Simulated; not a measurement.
# V_Al in SrAl2S4 (Cccm), charge −2

Aim: the structure, spin and electronic states of V_Al in SrAl2S4 (Cccm) with charge −2. The model is a cell of 56 host atoms with 1 Al taken out.

Calculated with an electronic-structure code; plane-wave PAW DFT, PBEsol; relaxation and single points of a defect supercell at fixed charge in a uniform background.

### Step 1. Set-up

The cell holds 55 atoms: 8 Sr, 15 Al and 32 S. Cell: a = 14.695 Å, b = 11.978 Å, c = 11.937 Å, α = 75.8°, β = 52.2°, γ = 52.0°. It derives from SrAl2S4 (space group Cccm). Nearest the centre at fractional (0.619, 0.381, 0.620): S30 at 2.25 Å, S47 at 2.27 Å, S53 at 2.27 Å, S27 at 2.29 Å, Al13 at 2.95 Å, Al14 at 2.98 Å, S25 at 3.71 Å, Sr4 at 3.76 Å. The cell carries charge −2.

Known beforehand: the electronic dielectric constant, (5.15, 4.65, 4.64), and the static one, (9.32, 8.46, 7.92), computed on the host (DFPT, PBEsol).

The cell's shortest repeat is 11.8 Å.

Spin is on, and the cell's moment is fixed at 1 μB.

### Step 2. Relaxing the atoms, PBEsol

Each atom starts 0.05 Å or so off its site in a random direction: a symmetric start keeps its symmetry, and would miss off-centre moves and Jahn–Teller distortions. Forces are taken at one point at (¼, ¼, ¼). The cell holds 2 electrons more than the neutral one, with a uniform background that keeps it neutral on the whole. The electron count is odd, so at least one spin is unpaired; this run locks the moment at 1 μB.

Input file qm2_M1.relax/input.yaml:

```yaml
crystal:
  lattice:
    - [0.0, 10.36681709, 10.41477452]
    - [5.91708563, 0.0, 10.41477452]
    - [5.91708563, 10.36681709, 0.0]
  atoms:
    - { symbol: Sr, position: [0.375, 0.875, 0.125] }
    - { symbol: Sr, position: [0.375, 0.875, 0.625] }
    - { symbol: Sr, position: [0.875, 0.375, 0.125] }
    - { symbol: Sr, position: [0.875, 0.375, 0.625] }
    - { symbol: Sr, position: [0.125, 0.625, 0.375] }
    - { symbol: Sr, position: [0.125, 0.625, 0.875] }
    - { symbol: Sr, position: [0.625, 0.125, 0.375] }
    - { symbol: Sr, position: [0.625, 0.125, 0.875] }
    - { symbol: Al, position: [0.11860939, 0.88139061, 0.11981368] }
    - { symbol: Al, position: [0.11860939, 0.88139061, 0.61981368] }
    - { symbol: Al, position: [0.61860939, 0.38139061, 0.11981368] }
    - { symbol: Al, position: [0.38139061, 0.61860939, 0.38018632] }
    - { symbol: Al, position: [0.38139061, 0.61860939, 0.88018632] }
    - { symbol: Al, position: [0.88139061, 0.11860939, 0.38018632] }
    - { symbol: Al, position: [0.88139061, 0.11860939, 0.88018632] }
    - { symbol: Al, position: [0.36981368, 0.13018632, 0.36860939] }
    - { symbol: Al, position: [0.36981368, 0.13018632, 0.86860939] }
    - { symbol: Al, position: [0.86981368, 0.63018632, 0.36860939] }
    - { symbol: Al, position: [0.86981368, 0.63018632, 0.86860939] }
    - { symbol: Al, position: [0.13018632, 0.36981368, 0.13139061] }
    - { symbol: Al, position: [0.13018632, 0.36981368, 0.63139061] }
    - { symbol: Al, position: [0.63018632, 0.86981368, 0.13139061] }
    - { symbol: Al, position: [0.63018632, 0.86981368, 0.63139061] }
    - { symbol: S, position: [0.32363615, 0.67636385, 0.09106717] }
    - { symbol: S, position: [0.32363615, 0.67636385, 0.59106717] }
    - { symbol: S, position: [0.82363615, 0.17636385, 0.09106717] }
    - { symbol: S, position: [0.82363615, 0.17636385, 0.59106717] }
    - { symbol: S, position: [0.17636385, 0.82363615, 0.40893283] }
    - { symbol: S, position: [0.17636385, 0.82363615, 0.90893283] }
    - { symbol: S, position: [0.67636385, 0.32363615, 0.40893283] }
    - { symbol: S, position: [0.67636385, 0.32363615, 0.90893283] }
    - { symbol: S, position: [0.34106717, 0.15893283, 0.07363615] }
    - { symbol: S, position: [0.34106717, 0.15893283, 0.57363615] }
    - { symbol: S, position: [0.84106717, 0.65893283, 0.07363615] }
    - { symbol: S, position: [0.84106717, 0.65893283, 0.57363615] }
    - { symbol: S, position: [0.15893283, 0.34106717, 0.42636385] }
    - { symbol: S, position: [0.15893283, 0.34106717, 0.92636385] }
    - { symbol: S, position: [0.65893283, 0.84106717, 0.42636385] }
    - { symbol: S, position: [0.65893283, 0.84106717, 0.92636385] }
    - { symbol: S, position: [0.41743096, 0.91743096, 0.33256904] }
    - { symbol: S, position: [0.41743096, 0.91743096, 0.83256904] }
    - { symbol: S, position: [0.91743096, 0.41743096, 0.33256904] }
    - { symbol: S, position: [0.91743096, 0.41743096, 0.83256904] }
    - { symbol: S, position: [0.08256904, 0.08256904, 0.16743096] }
    - { symbol: S, position: [0.08256904, 0.08256904, 0.66743096] }
    - { symbol: S, position: [0.58256904, 0.58256904, 0.16743096] }
    - { symbol: S, position: [0.58256904, 0.58256904, 0.66743096] }
    - { symbol: S, position: [0.08256904, 0.58256904, 0.16743096] }
    - { symbol: S, position: [0.08256904, 0.58256904, 0.66743096] }
    - { symbol: S, position: [0.58256904, 0.08256904, 0.16743096] }
    - { symbol: S, position: [0.58256904, 0.08256904, 0.66743096] }
    - { symbol: S, position: [0.41743096, 0.41743096, 0.33256904] }
    - { symbol: S, position: [0.41743096, 0.41743096, 0.83256904] }
    - { symbol: S, position: [0.91743096, 0.91743096, 0.33256904] }
    - { symbol: S, position: [0.91743096, 0.91743096, 0.83256904] }
  host:
    repeats: [1, 1, 1]
    atoms:
      - { symbol: Sr, position: [0.375, 0.875, 0.125] }
      - { symbol: Sr, position: [0.375, 0.875, 0.625] }
      # ... 54 more atoms of the perfect host
total_charge: -2
basis:
  ecutwfc: 420
  xc_grid: 2
hamiltonian:
  xc: pbesol
kpoints:
  mp_grid: { grid: [1, 1, 1], shift: [0.25, 0.25, 0.25] }
magnetization:
  spin_polarized: true
  initial_magnetization: 1
  spin_locking: { lock_magnetization: hard }
scf:
  occupations: { method: fixed }
  max_iter: 100
output:
  forces: true
  charged_corrections:
    epsilon: [5.15, 4.65, 4.64]
    static_epsilon: [9.32, 8.46, 7.92]
    defect_position: [0.619155, 0.380845, 0.62021]
relax:
  f_tol: 0.02
  max_steps: 80
  random_displacement: { amplitude: 0.05, seed: 4403 }
checkpoint:
  write: "../qm2_M1.relax.run"
  compress: false
  write_wavefunctions: true
  write_every: 100000
```

Run with:

```
$ dft run input.yaml --threads 8 --pin off --max-ram 22609MiB --backend cpu --events-out ev --progress --plain --runs-dir out
```

Numbers of over 12 decimals in the logs are rounded to 6 here.

The log of the run:

```text
[... repeated set-up lines and file paths are left out, and long positions are rounded to six places ...]
Engine: dft, aarch64-unknown-linux-gnu
Pseudopotentials: kind: paw
Pseudopotential: Sr, paw, valence charge 10, recommended cutoff 420 eV (normal), Sr.paw
Pseudopotential: Al, paw, valence charge 3, recommended cutoff 420 eV (normal), Al.paw
Pseudopotential: S, paw, valence charge 6, recommended cutoff 420 eV (normal), S.paw
Functional definition: PBEsol
  exchange = pbesol_x
  correlation = pbesol_c
Crystal: 55 atoms, lattice volume = 1277.713 Å³
Basis set: ecut = 420 eV, 24919 PW (Γ), exchange–correlation on 200×162×160 points (8 copies of the dense FFT grid, shifted against one another)
Bands: 215, of which v1, the nominal top of the filled ones, is band 160 counted from 1 (159 counted from 0)
Symmetry: 1 space group operations
k-points: 1
Non-local potential: Sr, projectors of the file, l = 0: 3, l = 1: 2, l = 2: 2
Non-local potential: Al, projectors of the file, l = 0: 2, l = 1: 2, l = 2: 1
Non-local potential: S, projectors of the file, l = 0: 2, l = 1: 2, l = 2: 2
PAW form: soft (Blöchl's): semilocal exchange-correlation on the pseudo side does not see the compensation charge
PAW frozen core: Sr, regenerated for the run's functional, and the local potential with it (the file was generated under x = pbe(κ = 0.804, μ = 0.219515), c = pbe(β = 0.066725))
PAW frozen core: Al, regenerated for the run's functional, and the local potential with it (the file was generated under x = pbe(κ = 0.804, μ = 0.219515), c = pbe(β = 0.066725))
PAW frozen core: S, regenerated for the run's functional, and the local potential with it (the file was generated under x = pbe(κ = 0.804, μ = 0.219515), c = pbe(β = 0.066725))
PAW one-centre angular grid: Sr, 110 points (default); XC on 64 Gauss nodes
PAW one-centre angular grid: Al, 110 points (default); XC on 64 Gauss nodes
PAW one-centre angular grid: S, 110 points (default); XC on 64 Gauss nodes
Initial density: superposition of atomic densities (chi_scale 0.1, normalization cell, long waves kept (reshape's long-wave potential 0.06 eV rms))
Starting moments: Σ|m| = 1 μB on 55 of 55 sites
Initial wavefunctions: pseudopotential atomic-orbital guess
Functional: x = pbesol(κ = 0.804, μ = 0.123457), c = pbesol(β = 0.046)
SCF iter   1: F=—  HF=-64196.859885 eV  |F-HF|=—  |Δ(HF+E_count)|=         —  Δρ=1.81e-2 (↑1.73e-2 ↓1.81e-2)  dr2=2.66e1  dr2_m=1.06e-1  M=1.000 μB ∫|m|=1.018 μB  β_m=0.30  ethr=3.10e-3  ⟨swp⟩=9.0  Hψ=1500  notcnv=0  defer=106
preconditioner: auto → Resta (q_TF=auto, 2.165 Å⁻¹)  ε∞=4.0  [insulator: Δε(μ)=0.033 eV  Ē_g=9.552 eV  n_scr=192 (ndim 8)  ℏωp=16.6 eV  f_vac=0.000  ε∞_Penn≈4.0]
spin=Collinear: Resta preconditioning applied to the charge; magnetization (m = ρ↑ − ρ↓) channel mixes plain (no charge-response kernel on spin).
SCF iter   2: F=—  HF=-64192.315811 eV  |F-HF|=—  |Δ(HF+E_count)|=    4.54e0  Δρ=1.38e-2 (↑1.25e-2 ↓1.38e-2)  dr2=1.48e1  dr2_m=1.10e-1  M=1.000 μB ∫|m|=1.097 μB  β_m=0.59  ethr=3.10e-3  ⟨swp⟩=3.5  Hψ=619  notcnv=0  defer=100
SCF iter   3: F=—  HF=-64188.956972 eV  |F-HF|=—  |Δ(HF+E_count)|=    3.36e0  Δρ=1.14e-2 (↑5.31e-3 ↓1.14e-2)  dr2=7.52e0  dr2_m=2.20e-1  M=1.000 μB ∫|m|=1.132 μB  β_m=0.56  ethr=3.10e-3  ⟨swp⟩=4.0  Hψ=663  notcnv=0  defer=106
SCF iter   4: F=—  HF=-64187.715397 eV  |F-HF|=—  |Δ(HF+E_count)|=    1.24e0  Δρ=8.41e-3 (↑1.97e-3 ↓8.41e-3)  dr2=3.26e0  dr2_m=1.75e-1  M=1.000 μB ∫|m|=1.158 μB  β_m=0.78  ethr=2.36e-3  ⟨swp⟩=3.0  Hψ=486  notcnv=0  defer=100
SCF iter   5: F=—  HF=-64187.316413 eV  |F-HF|=—  |Δ(HF+E_count)|=   3.99e-1  Δρ=5.96e-3 (↑9.42e-4 ↓5.96e-3)  dr2=1.61e0  dr2_m=9.89e-2  M=1.000 μB ∫|m|=1.117 μB  β_m=0.68  ethr=1.02e-3  ⟨swp⟩=3.0  Hψ=541  notcnv=0  defer=104
SCF iter   6: F=—  HF=-64187.298075 eV  |F-HF|=—  |Δ(HF+E_count)|=   1.83e-2  Δρ=5.04e-3 (↑5.71e-4 ↓5.04e-3)  dr2=1.18e0  dr2_m=6.66e-2  M=1.000 μB ∫|m|=1.111 μB  β_m=0.72  ethr=5.03e-4  ⟨swp⟩=2.5  Hψ=562  notcnv=0  defer=106
SCF iter   7: F=—  HF=-64187.228678 eV  |F-HF|=—  |Δ(HF+E_count)|=   6.94e-2  Δρ=1.97e-3 (↑3.18e-4 ↓1.97e-3)  dr2=1.63e-1  dr2_m=1.22e-2  M=1.000 μB ∫|m|=1.074 μB  β_m=0.63  ethr=3.69e-4  ⟨swp⟩=1.5  Hψ=339  notcnv=0  defer=105
SCF iter   8: F=—  HF=-64187.229599 eV  |F-HF|=—  |Δ(HF+E_count)|=   9.21e-4  Δρ=8.11e-4 (↑1.81e-4 ↓8.11e-4)  dr2=2.45e-2  dr2_m=1.65e-3  M=1.000 μB ∫|m|=1.072 μB  β_m=0.81  ethr=5.11e-5  ⟨swp⟩=2.0  Hψ=343  notcnv=0  defer=107
SCF iter   9: F=—  HF=-64187.235153 eV  |F-HF|=—  |Δ(HF+E_count)|=   5.55e-3  Δρ=3.63e-3 (↑1.48e-4 ↓3.63e-3)  dr2=5.68e-1  dr2_m=3.94e-2  M=1.000 μB ∫|m|=1.098 μB  β_m=0.65  ethr=7.67e-6  ⟨swp⟩=2.5  Hψ=451  notcnv=0  defer=107  recentre
SCF iter  10: F=—  HF=-64187.241843 eV  |F-HF|=—  |Δ(HF+E_count)|=   6.69e-3  Δρ=4.27e-3 (↑8.14e-5 ↓4.27e-3)  dr2=7.92e-1  dr2_m=5.28e-2  M=1.000 μB ∫|m|=1.107 μB  β_m=0.39  ethr=7.67e-6  ⟨swp⟩=3.0  Hψ=451  notcnv=0  defer=107
SCF iter  11: F=—  HF=-64187.232871 eV  |F-HF|=—  |Δ(HF+E_count)|=   8.97e-3  Δρ=7.85e-4 (↑4.12e-5 ↓7.85e-4)  dr2=2.61e-2  dr2_m=1.84e-3  M=1.000 μB ∫|m|=1.078 μB  β_m=0.33  ethr=7.67e-6  ⟨swp⟩=2.0  Hψ=404  notcnv=0  defer=107
SCF iter  12: F=—  HF=-64187.233367 eV  |F-HF|=—  |Δ(HF+E_count)|=   4.96e-4  Δρ=1.48e-3 (↑2.45e-5 ↓1.48e-3)  dr2=9.43e-2  dr2_m=6.49e-3  M=1.000 μB ∫|m|=1.081 μB  β_m=0.36  ethr=7.67e-6  ⟨swp⟩=1.0  Hψ=336  notcnv=0  defer=107  recentre
SCF iter  13: F=—  HF=-64187.234068 eV  |F-HF|=—  |Δ(HF+E_count)|=   7.01e-4  Δρ=2.34e-3 (↑2.56e-5 ↓2.34e-3)  dr2=2.42e-1  dr2_m=1.60e-2  M=1.000 μB ∫|m|=1.086 μB  β_m=0.27  ethr=7.67e-6  ⟨swp⟩=1.0  Hψ=336  notcnv=0  defer=106
SCF iter  14: F=—  HF=-64187.233588 eV  |F-HF|=—  |Δ(HF+E_count)|=   4.80e-4  Δρ=1.77e-3 (↑1.31e-5 ↓1.77e-3)  dr2=1.35e-1  dr2_m=9.17e-3  M=1.000 μB ∫|m|=1.083 μB  β_m=0.64  ethr=7.67e-6  ⟨swp⟩=1.0  Hψ=336  notcnv=0  defer=101
SCF iter  15: F=—  HF=-64187.233385 eV  |F-HF|=—  |Δ(HF+E_count)|=   2.03e-4  Δρ=1.10e-3 (↑6.31e-6 ↓1.10e-3)  dr2=5.25e-2  dr2_m=3.57e-3  M=1.000 μB ∫|m|=1.081 μB  β_m=0.81  ethr=7.67e-6  ⟨swp⟩=1.0  Hψ=336  notcnv=0  defer=98
SCF iter  16: F=—  HF=-64187.233286 eV  |F-HF|=—  |Δ(HF+E_count)|=   9.84e-5  Δρ=5.99e-4 (↑7.45e-6 ↓5.99e-4)  dr2=1.57e-2  dr2_m=1.04e-3  M=1.000 μB ∫|m|=1.081 μB  β_m=0.47  ethr=7.67e-6  ⟨swp⟩=1.0  Hψ=336  notcnv=0  defer=98
SCF iter  17: F=—  HF=-64187.233245 eV  |F-HF|=—  |Δ(HF+E_count)|=   4.16e-5  Δρ=1.42e-4 (↑2.90e-6 ↓1.42e-4)  dr2=6.78e-4  dr2_m=5.83e-5  M=1.000 μB ∫|m|=1.080 μB  β_m=0.73  ethr=4.91e-6  ⟨swp⟩=1.0  Hψ=336  notcnv=0  defer=97
[...]
relax step  11: F+E_penalty+E_count = -64188.77322381 eV  Δ(F+E_penalty+E_count) = -3.063e-3 eV  max|allowed force component| = 9.418e-2 eV/Å  Δτ_max = 0.0539 Å  (9 SCF iters, dr2 threshold 5.43e-6 eV, accepted)
relax step  12: F+E_penalty+E_count = -64188.77701485 eV  Δ(F+E_penalty+E_count) = -3.791e-3 eV  max|allowed force component| = 2.674e-2 eV/Å  Δτ_max = 0.0256 Å  (6 SCF iters, dr2 threshold 5.68e-6 eV, accepted)
relax step  13: F+E_penalty+E_count = -64188.77718368 eV  Δ(F+E_penalty+E_count) = -1.688e-4 eV  max|allowed force component| = 2.768e-2 eV/Å  Δτ_max = 0.0099 Å  (8 SCF iters, accepted)
SCF iter   1: F=—  HF=-64188.776250 eV  |F-HF|=—  |Δ(HF+E_count)|=         —  Δρ=9.13e-5 (↑8.02e-5 ↓9.13e-5)  dr2=3.46e-4  dr2_m=6.45e-6  M=1.000 μB ∫|m|=1.089 μB  β_m=0.30  ethr=1.68e-6  ⟨swp⟩=5.0  Hψ=798  notcnv=0  defer=107
SCF iter   2: F=—  HF=-64188.776216 eV  |F-HF|=—  |Δ(HF+E_count)|=   3.40e-5  Δρ=6.55e-5 (↑5.82e-5 ↓6.55e-5)  dr2=1.86e-4  dr2_m=2.98e-6  M=1.000 μB ∫|m|=1.089 μB  β_m=0.54  ethr=1.08e-7  ⟨swp⟩=1.5  Hψ=447  notcnv=0  defer=107
SCF iter   3: F=—  HF=-64188.776219 eV  |F-HF|=—  |Δ(HF+E_count)|=   2.48e-6  Δρ=1.27e-4 (↑2.85e-5 ↓1.27e-4)  dr2=6.50e-4  dr2_m=4.25e-5  M=1.000 μB ∫|m|=1.089 μB  β_m=0.42  ethr=5.83e-8  ⟨swp⟩=2.0  Hψ=591  notcnv=0  defer=98  recentre
SCF iter   4: F=—  HF=-64188.776202 eV  |F-HF|=—  |Δ(HF+E_count)|=   1.73e-5  Δρ=1.41e-5 (↑1.09e-5 ↓1.41e-5)  dr2=9.49e-6  dr2_m=2.63e-7  M=1.000 μB ∫|m|=1.089 μB  β_m=0.45  ethr=5.83e-8  ⟨swp⟩=2.0  Hψ=527  notcnv=0  defer=98
SCF iter   5: F=—  HF=-64188.777258 eV  |F-HF|=—  |Δ(HF+E_count)|=   1.06e-3  Δρ=4.92e-6 (↑4.27e-6 ↓4.92e-6)  dr2=1.08e-6  dr2_m=3.63e-8  M=1.000 μB ∫|m|=1.089 μB  β_m=0.63  ethr=2.97e-9  ⟨swp⟩=2.5  Hψ=612  notcnv=0  defer=98
SCF iter   6: F=—  HF=-64188.777258 eV  |F-HF|=—  |Δ(HF+E_count)|=   3.31e-8  Δρ=2.06e-6 (↑1.05e-6 ↓2.06e-6)  dr2=1.77e-7  dr2_m=1.16e-8  M=1.000 μB ∫|m|=1.089 μB  β_m=0.65  ethr=3.38e-10  ⟨swp⟩=2.0  Hψ=639  notcnv=0  defer=98
iter 7 did not close the SCF: its close was put off for a magnetic moment that had not settled (scf_convergence_deferred on its scf_iter line)
SCF iter   7: F=-64188.777258 eV  HF=-64188.777258 eV  |F-HF|=3.00e-9  |Δ(HF+E_count)|=   1.68e-8  Δρ=7.62e-7 (↑4.50e-7 ↓7.62e-7)  dr2=2.59e-8  dr2_m=1.44e-9  M=1.000 μB ∫|m|=1.089 μB  β_m=0.83  ethr=3.13e-11  ⟨swp⟩=3.5  Hψ=1070  notcnv=0
SCF iter   8: F=-64188.777258 eV  HF=-64188.777258 eV  |F-HF|=2.98e-10  |Δ(HF+E_count)|=   8.80e-9  Δρ=1.27e-7 (↑1.13e-7 ↓1.27e-7)  dr2=1.14e-9  dr2_m=1.05e-11  M=1.000 μB ∫|m|=1.089 μB  ethr=8.12e-12  ⟨swp⟩=2.0  Hψ=1081  notcnv=0
SCF 14 converged in 8 iterations: F = -64188.777258 eV  dr2 = 1.14e-9
relax step  14: F+E_penalty+E_count = -64188.77725787 eV  Δ(F+E_penalty+E_count) = -7.419e-5 eV  max|allowed force component| = 1.815e-2 eV/Å  Δτ_max = 0.0061 Å  (8 SCF iters, accepted)
NSCF: frozen V_eff on 1 k-points
the band table was solved once a step of the walk had ended and its energy, with any forces and stress, was formed, with the checks that follow a solve (2441 applications of the Hamiltonian). They found nothing against the state; [...]
SCF converged after 8 iterations
Stability checked in part: among states of this total moment the steps that led to this state did not find it unstable. No probe was made; neither looks for a lower state of another moment (fixed_total_moment; see scf.lower_state_search)
Magnetization: 1.0000 μB (160.0000 up, 159.0000 down)
Absolute magnetization: 1.0871 μB (∫|ρ↑−ρ↓|, with the PAW one-centre terms)
Spin contamination: 0.0025 ħ² per cell (⟨S²⟩ above its minimum at these occupations)
Per-site moments (μB) at R_I (Å): [(0.000348615, 1.234659), (0.000361676, 1.228245), (-5.743808210036827e-5, 1.215438), [... 52 left out ...]
Free energy (F): -64188.777258 eV
Harris-Foulkes:  -64188.777258 eV  (|F-HF|=2.98e-10)
Internal energy: -64188.777258 eV  (E = F + TS)
E sigma→0 (E₀):  -64188.777258 eV
Fermi energy:    5.002372 (↑ 4.881291, ↓ 5.002372) eV
--- Per-component energies (eV) ---
  E_band       = -1017.031646
  E_kinetic    = 5779.274561
  E_local      = -10371.201319  (includes V_loc(G=0)·N_el)
  E_nonlocal   = 2695.935949
  E_hartree    = 3000.404475
  E_xc         = -5076.739982
  E_vxc        = -4572.679916  (∫ρ·V_xc dr)
  E_paw        = -46673.425841  (= ΣΔE_a)
  E_vpaw       = -549.169690  (= ΣTr[D̂ρ^β])
  E_aug_tail   = 0.000002  (compensation charges beyond the density's cutoff)
  E_ewald      = -13546.369345
  E_core_change = 3.344242  (= ΣΔE_core)
  E_smearing   = -0.000000  (= −TS)
  E_closure    = 0.000000  (closes the sum)
  E_deformation_potential = -24.186415  (in the stress; not in F)
  Σ components = -64188.777258   (vs F -64188.777258, Δ=0.00e0)
--- Forces (eV/Å), atoms counted from 1 ---
  atom   1  Sr    -0.00317657    -0.00359753     0.00464794
  atom   2  Sr    -0.00128096     0.00036260     0.00333453
  [... 1 atom left out ...]
  atom   4  Sr     0.00278011    -0.00290994     0.00437498
  [... 3 atoms left out ...]
  atom   8  Sr     0.00259309    -0.00433448    -0.00287427
  [... 4 atoms left out ...]
  atom  13  Al    -0.00057603    -0.00156386    -0.00038168
  atom  14  Al     0.00301499    -0.00824223     0.00130223
  [... 10 atoms left out ...]
  atom  25  S      0.00185847     0.00229537     0.00015731
  [... 1 atom left out ...]
  atom  27  S     -0.00947750     0.00734736     0.00005774
  [... 2 atoms left out ...]
  atom  30  S     -0.00067307    -0.01814846     0.00934183
  [... 11 atoms left out ...]
  atom  42  S      0.00149303    -0.00007483    -0.00338510
  [... 4 atoms left out ...]
  atom  47  S     -0.00048649    -0.00021437     0.00049516
  [... 5 atoms left out ...]
  atom  53  S      0.00118122     0.00063244    -0.00056968
  [... 2 atoms left out ...]
  max |Σ_I F_I| component: 1.66e-5 eV/Å
--- Charged-cell corrections in eV (Makov–Payne, q = -2.000 e, ε = [9.320, 8.460, 7.920]) ---
  F (periodic)     = -64188.777258  (uncorrected; the corrections below are reported, never added to it)
  E_corr1          = +0.892876  (monopole, q²α_M/2ε̄L, of the cell on which ε is isotropic)
  F Makov-Payne    = -64187.884382  (F + E_corr1; no measured alignment; for a localised charge, not one spread in a band: unchecked)
  no potential alignment in this run, which stands beside a crystal: run the host's input off dft write-host-input, and read the two finished runs by dft place-levels (neither reads a slab, a wire or a sheet, whose cell leaves a vacuum)
--- Band table (eV) ---
  k-point 0 ↑: bands = ["-29.3892", "-29.3495", "-29.2575", "-29.2352", [... 207 left out ...] "10.4955", "10.5553", "10.5739", "10.6056"]
  k-point 0 ↓: bands = ["-29.3887", "-29.3493", "-29.2553", "-29.2351", [... 207 left out ...] "10.5039", "10.5611", "10.5806", "10.6131"]
--- Relaxed structure (14 steps of the walk, 13 accepted, 0 SCFs on fresh bases) ---
  F+E_penalty+E_count = -64188.77725787 eV   max|allowed force component| = 1.815e-2 eV/Å
  atoms:
    - { symbol: Sr, position: [0.380599, 0.870003, 0.119503] }
    - { symbol: Sr, position: [0.372553, 0.869316, 0.625582] }
    [... 1 atom left out ...]
    - { symbol: Sr, position: [0.864383, 0.370378, 0.625480] }
    [... 3 atoms left out ...]
    - { symbol: Sr, position: [0.627688, 0.137207, 0.862089] }
    [... 4 atoms left out ...]
    - { symbol: Al, position: [0.382651, 0.615216, 0.874698] }
    - { symbol: Al, position: [0.882446, 0.120311, 0.394999] }
    [... 10 atoms left out ...]
    - { symbol: S, position: [0.294558, 0.704900, 0.597905] }
    [... 1 atom left out ...]
    - { symbol: S, position: [0.875708, 0.124098, 0.586560] }
    [... 2 atoms left out ...]
    - { symbol: S, position: [0.688973, 0.315820, 0.415104] }
    [... 11 atoms left out ...]
    - { symbol: S, position: [0.921978, 0.415179, 0.329490] }
    [... 4 atoms left out ...]
    - { symbol: S, position: [0.576866, 0.582463, 0.664523] }
    [... 5 atoms left out ...]
    - { symbol: S, position: [0.403510, 0.424272, 0.844335] }
    [... 2 atoms left out ...]
```

Elapsed: 3.5 min, on 8 threads of Arm Neoverse V2, shared host; peak memory 3.2 GiB; 27 min of CPU time.

The steps of the relaxation:

| step | energy less that of the first step (eV) | largest force component (eV/Å) |
| --- | --- | --- |
| 1 | 0.0000 | 1.9635 |
| 2 | -1.2658 | 0.8092 |
| 3 | -1.4608 | 0.2551 |
| 4 | -1.4907 | 0.1255 |
| 5 | -1.4890 | 0.1739 |
| 6 | -1.5050 | 0.0673 |
| 7 | -1.5087 | 0.0769 |
| 8 | -1.5149 | 0.1359 |
| 9 | -1.5233 | 0.1150 |
| 10 | -1.5358 | 0.0921 |
| 11 | -1.5389 | 0.0942 |
| 12 | -1.5427 | 0.0267 |
| 13 | -1.5429 | 0.0277 |
| 14 | -1.5429 | 0.0181 |

Relaxation step 5 was tried and not accepted.

The atoms that moved most (Å, from the sites as typed, ahead of the random displacement, the mean shift of all atoms taken out):

| atom | dx | dy | dz | length |
| --- | --- | --- | --- | --- |
| S27 | -0.335 | 0.487 | -0.004 | 0.591 |
| Al10 | 0.141 | -0.522 | -0.004 | 0.540 |
| S25 | 0.211 | -0.236 | -0.007 | 0.317 |
| S28 | -0.208 | -0.073 | 0.004 | 0.220 |
| Sr4 | -0.023 | -0.111 | -0.160 | 0.196 |
| S30 | -0.008 | 0.189 | 0.048 | 0.195 |
| Sr7 | 0.065 | 0.110 | 0.143 | 0.192 |
| Sr8 | -0.003 | -0.112 | 0.154 | 0.190 |

The largest force component ends at 0.0181 eV/Å, within the tolerance of 0.02 eV/Å. The energy fell by 1.54 eV, counted from the randomly displaced start.

The atoms nearest to the centre after the run:

| atom | distance (Å) |
| --- | --- |
| S30 | 2.121 |
| S47 | 2.207 |
| S53 | 2.394 |
| S27 | 2.888 |
| Al13 | 2.898 |
| Al14 | 2.904 |
| Sr4 | 3.574 |
| Sr8 | 3.576 |

[end of part 1 of 2]

[Logs are printed without paths, hosts, clocks, repeated set-up lines and the standing remarks that a program may print on its own settings, such as how far it seeks lower states.]

[Hosts, paths, dates, database ids (printed as entryN), source tags and the programs' standing remarks are cut or masked in the printed files.]

[A defect's name tells the site on which it was built; relaxed atoms can leave that site.]

[For some hosts the program warned that the k-mesh of the response run may be too coarse for force constants and the static dielectric constant; such warnings are not shown here.]
